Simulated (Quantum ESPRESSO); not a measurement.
## CrSe2: which magnetic order is lowest

Aim: find out which collinear order of CrSe2 costs least.

Calculated with Quantum ESPRESSO 7.5; LDA; plane waves with GBRV 1.5 LDA potentials, no spin-orbit coupling.

Report form: the programs' logs are mostly left out.

### 1. Set-up

The structure is trigonal, space group P-3m1 (No. 164). Conventional cell: a = 3.528 Å, b = 3.528 Å, c = 5.773 Å, α = 90.00°, β = 90.00°, γ = 120.00°. Cr has 6 Se at 2.49 Å nearest. Se has 3 Cr at 2.49 Å nearest. Farther neighbours and most contacts between anions are not listed.

Coordinates:

```cif
data_structure
_symmetry_space_group_name_H-M 'P 1'
_symmetry_Int_Tables_number 1
_cell_length_a 3.5281
_cell_length_b 3.5281
_cell_length_c 5.7730
_cell_angle_alpha 90.000
_cell_angle_beta 90.000
_cell_angle_gamma 120.000
_cell_volume 62.23
loop_
_atom_site_label
_atom_site_type_symbol
_atom_site_fract_x
_atom_site_fract_y
_atom_site_fract_z
_atom_site_occupancy
Cr1 Cr 0.00000 0.00000 0.00000 1
Se2 Se 0.66667 0.33333 0.75285 1
Se3 Se 0.33333 0.66667 0.24715 1
```

The cell comes from Materials Project 2023-11-01, a database of computed structures, and need not be the stable phase.

### 2. Run 1, typed as ferro +

The signs are those of the starting moments on the seeded atoms, the atoms that are given a moment.

File pw.in:

```
&CONTROL
  calculation = 'scf'
  prefix = 'pwscf'
  outdir = './tmp'
  pseudo_dir = './pseudo'
  disk_io = 'nowf'
/
&SYSTEM
  ibrav = 0
  celldm(1) = 8
  nat = 3
  ntyp = 2
  ecutwfc = 40
  ecutrho = 280
  nbnd = 22
  occupations = 'smearing'
  smearing = 'fd'
  degauss = 0.00367493
  nspin = 2
  starting_magnetization(1) = 0.2143
  starting_magnetization(2) = 0
/
&ELECTRONS
  conv_thr = 6d-09
  electron_maxstep = 150
  mixing_beta = 0.3
/
ATOMIC_SPECIES
Cr     51.9961 cr_lda_v1.5.uspp.F.UPF
Se     78.9710 se_lda_v1.uspp.F.UPF
CELL_PARAMETERS alat
   0.8333847648077    0.0000000000000    0.0000000000000
  -0.4166923824039    0.7217323774408    0.0000000000000
   0.0000000000000    0.0000000000000    1.3636799600999
ATOMIC_POSITIONS crystal
Cr      0.0000000000    0.0000000000    0.0000000000
Se      0.6666666700    0.3333333300    0.7528510100
Se      0.3333333300    0.6666666700    0.2471489900
K_POINTS automatic
6 6 6 0 0 0
```

Command:

```
$ OMP_NUM_THREADS=1 mpirun -n 4 pw.x -nk 4 -in pw.in > pw.out
```

The job ended after 13 s (4 MPI ranks of Intel Xeon Platinum 8375C at 2.90GHz (Ice Lake), shared host; peak memory 0.42 GiB; 52 s of CPU time).

Spin moment in the atom's sphere by atom:

```tsv
atom	spin moment in the atom's sphere (μB)
Cr1	2.35
Se2	-0.14
Se3	-0.14
```

Read from the output:

| Property | Result |
| --- | --- |
| smearing term TS | 0.01631 eV |
| magnetization | 2.222 μB |
| absolute magnetization | 2.967 μB |
| final state | ferromagnetic |

Spin density in the ac plane at fractional y = 0.000, with atoms of Cr within 0.2 Å of it.

Values in e/Å³, 22 rows by 14 columns, each cell a mean:
```
2.9 1.8 0.8 0.3 0.1 0.0 0.0 0.0 0.0 0.0 0.1 0.3 0.9 2.0
1.7 0.9 0.4 0.1 0.1 0.0 0.0 0.0 0.0 0.0 0.1 0.2 0.4 1.1
0.5 0.3 0.2 0.1 0.0 0.0 0.0 0.0 0.0 0.0 0.0 0.1 0.2 0.4
0.1 0.1 0.1 0.0 0.0 0.0 0.0 0.0 0.0 0.0 0.0 0.0 0.1 0.1
0.1 0.0 0.0 0.0 0.0 0.0 0.0 0.0 0.0 0.0 0.0 0.0 0.0 0.0
0.0 0.0 0.0 0.0 0.0 0.0 0.0 0.0 0.0 0.0 0.0 0.0 0.0 0.0
0.0 0.0 0.0 0.0 0.0 0.0 0.0 0.0 0.0 0.0 0.0 0.0 0.0 0.0
0.0 0.0 0.0 0.0 0.0 0.0 0.0 0.0 0.0 0.0 0.0 0.0 0.0 0.0
0.0 0.0 0.0 0.0 0.0 0.0 0.0 0.0 0.0 0.0 0.0 0.0 0.0 0.0
0.0 0.0 0.0 0.0 0.0 0.0 0.0 0.0 0.0 0.0 0.0 0.0 0.0 0.0
0.0 0.0 0.0 0.0 0.0 0.0 0.0 0.0 0.0 0.0 0.0 0.0 0.0 0.0
0.0 0.0 0.0 0.0 0.0 0.0 0.0 0.0 0.0 0.0 0.0 0.0 0.0 0.0
0.0 0.0 0.0 0.0 0.0 0.0 0.0 0.0 0.0 0.0 0.0 0.0 0.0 0.0
0.0 0.0 0.0 0.0 0.0 0.0 0.0 0.0 0.0 0.0 0.0 0.0 0.0 0.0
0.0 0.0 0.0 0.0 0.0 0.0 0.0 0.0 0.0 0.0 0.0 0.0 0.0 0.0
0.0 0.0 0.0 0.0 0.0 0.0 0.0 0.0 0.0 0.0 0.0 0.0 0.0 0.0
0.0 0.0 0.0 0.0 0.0 0.0 0.0 0.0 0.0 0.0 0.0 0.0 0.0 0.0
0.1 0.1 0.1 0.0 0.0 0.0 0.0 0.0 0.0 0.0 0.0 0.0 0.1 0.1
0.3 0.2 0.1 0.0 0.0 0.0 0.0 0.0 0.0 0.0 0.0 0.1 0.1 0.2
1.3 0.7 0.3 0.1 0.0 0.0 0.0 0.0 0.0 0.0 0.1 0.1 0.3 0.8
2.8 1.6 0.7 0.2 0.1 0.0 0.0 0.0 0.0 0.0 0.1 0.3 0.8 1.8
2.9 2.5 1.2 0.3 0.1 0.0 0.0 0.0 0.0 0.0 0.1 0.5 1.5 2.7
```
Columns run along a (3.5 Å), rows up along c (5.8 Å). Atoms in or near the plane, at fractional coordinates: Cr at (0.00, 0.00).

Valence density in the ac plane at fractional y = 0.000, with atoms of Cr within 0.2 Å of it. It is the smooth field of the valence electrons, not physical close to the nuclei.

Ten steps, logarithmic in the rise over the least value, from '0' (0 e/Å³) to '9' (13 e/Å³), each cell a mean:
```
99742111123589
88632222222468
55322222222245
22222222222222
11122233322111
11112223222111
00111222221100
00011122211000
00000111110000
00000001000000
00000000000000
00000000000000
00000111110000
00001112111000
00011222221100
01112223222111
11122233322111
22222223222222
43322222222234
87532222222357
99742211122589
79852111113699
```
Columns run along a (3.5 Å), rows up along c (5.8 Å). Atoms in or near the plane, at fractional coordinates: Cr at (0.00, 0.00).

### 3. Run 2, typed as antiferro q=(0,1/2,1/2) +−

This order needs a doubled cell of 6 atoms. The wavevector q is in fractions of the reciprocal vectors of the crystal's primitive cell, as the cells of these inputs are built from it; moments change sign between cells as cos(2π q·R).

File pw.in:

```
&CONTROL
  calculation = 'scf'
  prefix = 'pwscf'
  outdir = './tmp'
  pseudo_dir = './pseudo'
  disk_io = 'nowf'
/
&SYSTEM
  ibrav = 0
  celldm(1) = 8
  nat = 6
  ntyp = 3
  ecutwfc = 40
  ecutrho = 280
  nbnd = 36
  occupations = 'smearing'
  smearing = 'fd'
  degauss = 0.00367493
  nspin = 2
  starting_magnetization(1) = 0.2143
  starting_magnetization(2) = -0.2143
  starting_magnetization(3) = 0
/
&ELECTRONS
  conv_thr = 1.2d-08
  electron_maxstep = 150
  mixing_beta = 0.3
/
ATOMIC_SPECIES
Cr1    51.9961 cr_lda_v1.5.uspp.F.UPF
Cr2    51.9961 cr_lda_v1.5.uspp.F.UPF
Se     78.9710 se_lda_v1.uspp.F.UPF
CELL_PARAMETERS alat
   0.8333847648077    0.0000000000000    0.0000000000000
  -0.8333847648077    1.4434647548815    0.0000000000000
  -0.4166923824039    0.7217323774408    1.3636799600999
ATOMIC_POSITIONS crystal
Cr1     0.0000000000    0.0000000000    0.0000000000
Cr2     0.0000000000    0.5000000000    0.0000000000
Se      0.6666666700    0.7902411600    0.7528510100
Se      0.6666666700    0.2902411600    0.7528510100
Se      0.3333333300    0.2097588400    0.2471489900
Se      0.3333333300    0.7097588400    0.2471489900
K_POINTS automatic
6 3 6 0 0 0
```

Elapsed: 53 s, on 4 MPI ranks; peak memory 0.74 GiB.

Spin moment in the atom's sphere by atom:

```tsv
atom	spin moment in the atom's sphere (μB)
Cr1	2.22
Cr2	-2.22
Se3	0.01
Se4	-0.01
Se5	0.01
Se6	-0.01
```

Read from the output:

```
smearing term TS       : 0.03836 eV
magnetization          : 0 μB
absolute magnetization : 5.218 μB
final state            : antiferromagnetic
```

Spin density in the bc plane at fractional x = 0.000, with atoms of Cr within 0.2 Å of it.

Ten even steps from '_' (-2.7 e/Å³) to '@' (2.7 e/Å³), each cell a mean:
```
@@%%++++++++======::__..========++++++##
**##++++++++========--::========++++++++
++++++++++++++====================++++++
++++++++++++====++==============++++==++
++++++++++========++==========++++++++==
==++++++++==========++========++++++++++
++====++++============++++====++++++++++
++====================++++++++++++++++++
++++++====================++++++++++++++
++++++++++++++====================++++++
++++++++++++++++++====================++
++++++++++++==++++++============++======
==++++++++++======++++==========++++++==
====++++++==========++++======++++++++++
++====++++============++++====++++++++++
++++====================++++++++++++++++
++++++++==========--========++++++++++**
##++++++++======--__::========++++++**@@
@@##++++++======--____::======++++++**@@
```
Columns run along b (7.1 Å), rows up along c (6.8 Å). Atoms in or near the plane, at fractional coordinates: Cr at (0.00, 0.00), Cr at (0.50, 0.00).

Valence density in the bc plane at fractional x = 0.000, with atoms of Cr within 0.2 Å of it. It is the smooth field of the valence electrons, not physical close to the nuclei.

Values in e/Å³, 10 rows by 16 columns, each cell a mean:
```
 9  6  1  0  0  0  1  4  9  6  1  0  0  0  1  4
 1  1  0  0  0  0  0  0  1  1  0  0  0  0  0  0
 0  0  0  0  0  0  0  0  0  0  0  0  0  0  0  0
 0  0  0  0  0  0  0  0  0  0  0  0  0  0  0  0
 0  0  0  0  0  0  0  0  0  0  0  0  0  0  0  0
 0  0  0  0  0  0  0  0  0  0  0  0  0  0  0  0
 0  0  0  0  0  0  0  0  0  0  0  0  0  0  0  0
 0  0  0  0  0  0  0  0  0  0  0  0  0  0  0  0
 1  0  0  0  0  0  1  2  1  0  0  0  0  0  1  2
 8  3  0  0  0  0  3 12  8  3  0  0  0  0  3 12
```
Columns run along b (7.1 Å), rows up along c (6.8 Å). Atoms in or near the plane, at fractional coordinates: Cr at (0.00, 0.00), Cr at (0.50, 0.00).

### 4. Run 3 (antiferro q=(0,0,1/2) +−)

This order needs a doubled cell of 6 atoms.

File pw.in:

```
&CONTROL
  calculation = 'scf'
  prefix = 'pwscf'
  outdir = './tmp'
  pseudo_dir = './pseudo'
  disk_io = 'nowf'
/
&SYSTEM
  ibrav = 0
  celldm(1) = 8
  nat = 6
  ntyp = 3
  ecutwfc = 40
  ecutrho = 280
  nbnd = 36
  occupations = 'smearing'
  smearing = 'fd'
  degauss = 0.00367493
  nspin = 2
  starting_magnetization(1) = 0.2143
  starting_magnetization(2) = -0.2143
  starting_magnetization(3) = 0
/
&ELECTRONS
  conv_thr = 1.2d-08
  electron_maxstep = 150
  mixing_beta = 0.3
/
ATOMIC_SPECIES
Cr1    51.9961 cr_lda_v1.5.uspp.F.UPF
Cr2    51.9961 cr_lda_v1.5.uspp.F.UPF
Se     78.9710 se_lda_v1.uspp.F.UPF
CELL_PARAMETERS alat
   0.8333847648077    0.0000000000000    0.0000000000000
  -0.4166923824039    0.7217323774408    0.0000000000000
   0.0000000000000    0.0000000000000    2.7273599201999
ATOMIC_POSITIONS crystal
Cr1     0.0000000000    0.0000000000    0.0000000000
Cr2     0.0000000000    0.0000000000    0.5000000000
Se      0.6666666700    0.3333333300    0.3764255050
Se      0.6666666700    0.3333333300    0.8764255050
Se      0.3333333300    0.6666666700    0.1235744950
Se      0.3333333300    0.6666666700    0.6235744950
K_POINTS automatic
6 6 3 0 0 0
```

The job ended after 32 s (4 MPI ranks; peak memory 0.62 GiB; 2.1 min of CPU time).

Spin moment in the atom's sphere by atom:

```tsv
atom	spin moment in the atom's sphere (μB)
Cr1	2.34
Cr2	-2.34
Se3	0.11
Se4	-0.11
Se5	-0.11
Se6	0.11
```

Read from the output:

```yaml
smearing_term_ts: 0.05103 eV
magnetization: 0 μB
absolute_magnetization: 5.803 μB
final_state: antiferromagnetic
```

### 5. Run 4 (no spin polarisation)

File pw.in:

```
&CONTROL
  calculation = 'scf'
  prefix = 'pwscf'
  outdir = './tmp'
  pseudo_dir = './pseudo'
  disk_io = 'nowf'
/
&SYSTEM
  ibrav = 0
  celldm(1) = 8
  nat = 3
  ntyp = 2
  ecutwfc = 40
  ecutrho = 280
  nbnd = 20
  occupations = 'smearing'
  smearing = 'fd'
  degauss = 0.00367493
/
&ELECTRONS
  conv_thr = 6d-09
  electron_maxstep = 150
  mixing_beta = 0.3
/
ATOMIC_SPECIES
Cr     51.9961 cr_lda_v1.5.uspp.F.UPF
Se     78.9710 se_lda_v1.uspp.F.UPF
CELL_PARAMETERS alat
   0.8333847648077    0.0000000000000    0.0000000000000
  -0.4166923824039    0.7217323774408    0.0000000000000
   0.0000000000000    0.0000000000000    1.3636799600999
ATOMIC_POSITIONS crystal
Cr      0.0000000000    0.0000000000    0.0000000000
Se      0.6666666700    0.3333333300    0.7528510100
Se      0.3333333300    0.6666666700    0.2471489900
K_POINTS automatic
6 6 6 0 0 0
```

The job ended after 7.7 s (4 MPI ranks; peak memory 0.37 GiB).

Numbers from this step:

```
smearing term TS : 0.03324 eV
final state      : non-magnetic (no spin polarisation)
```

### 6. Energies of the orders

An order is kept where moments of 0.15 μB or more survive with the typed signs; meshes match where a doubled cell samples the same k points as the first cell.

Orders:

```tsv
start	final state	typed order kept	energy over the lowest (meV a seeded atom)	largest site moment (μB)	net moment (μB a cell of the first run)	mesh matched	CPU time (s)
ferro +	ferromagnetic	yes	0	2.346	2.222	yes	52.42
antiferro q=(0,1/2,1/2) +-	antiferromagnetic	yes	58.21	2.216	0	yes	212.8
antiferro q=(0,0,1/2) +-	antiferromagnetic	yes	33.71	2.338	0	yes	128
no spin polarisation	non-magnetic	-	457.8	0	0	yes	30.04
```

### 7. A Heisenberg model

E = −Σ J e·e over ordered pairs of unit vectors, so each pair counts twice. As many shells are taken as there are differences of energy, so the couplings are solved for and no residual tests the model; further shells are folded in, and shells whose pairs keep their relative signs in all orders cancel and are not probed. Couplings from the energies:

```tsv
pair	distance (Å)	neighbours an atom	J (meV)
Cr-Cr	3.528	6	3.063
Cr-Cr	5.773	2	8.427
```

### 8. Results

| Property | Result |
| --- | --- |
| lowest state found | ferromagnetic (from ferro +) |
| largest site moment | 2.35 μB |
| next state with moments | antiferromagnetic, 33.7 meV a seeded atom higher |
| state without moments | 458 meV a seeded atom higher |
| J of the weightiest shell (Cr-Cr, 3.53 Å; E = −Σ J e·e, ordered pairs) | 3.06 meV |

Forming the moments gains more than four times the spread of the orders, as local moments do. The largest moment changes by 5.6 % between the kept orders, a modest change. This is the lowest of 4 collinear or spinless starts, no proof of the ground state.

[Logs and program files are shortened in this print: banners, set-up blocks, solver, clock and traceback lines can be left out without a mark of their own.]

[Logs are printed without paths, hosts, clocks, repeated set-up lines and the standing remarks that a program may print on its own settings, such as how far it seeks lower states.]

[Hosts, paths, dates, database ids (printed as entryN), source tags and the programs' standing remarks are cut or masked in the printed files.]

[Where a cell is said to come from a database of computed structures, the database is the Materials Project.]
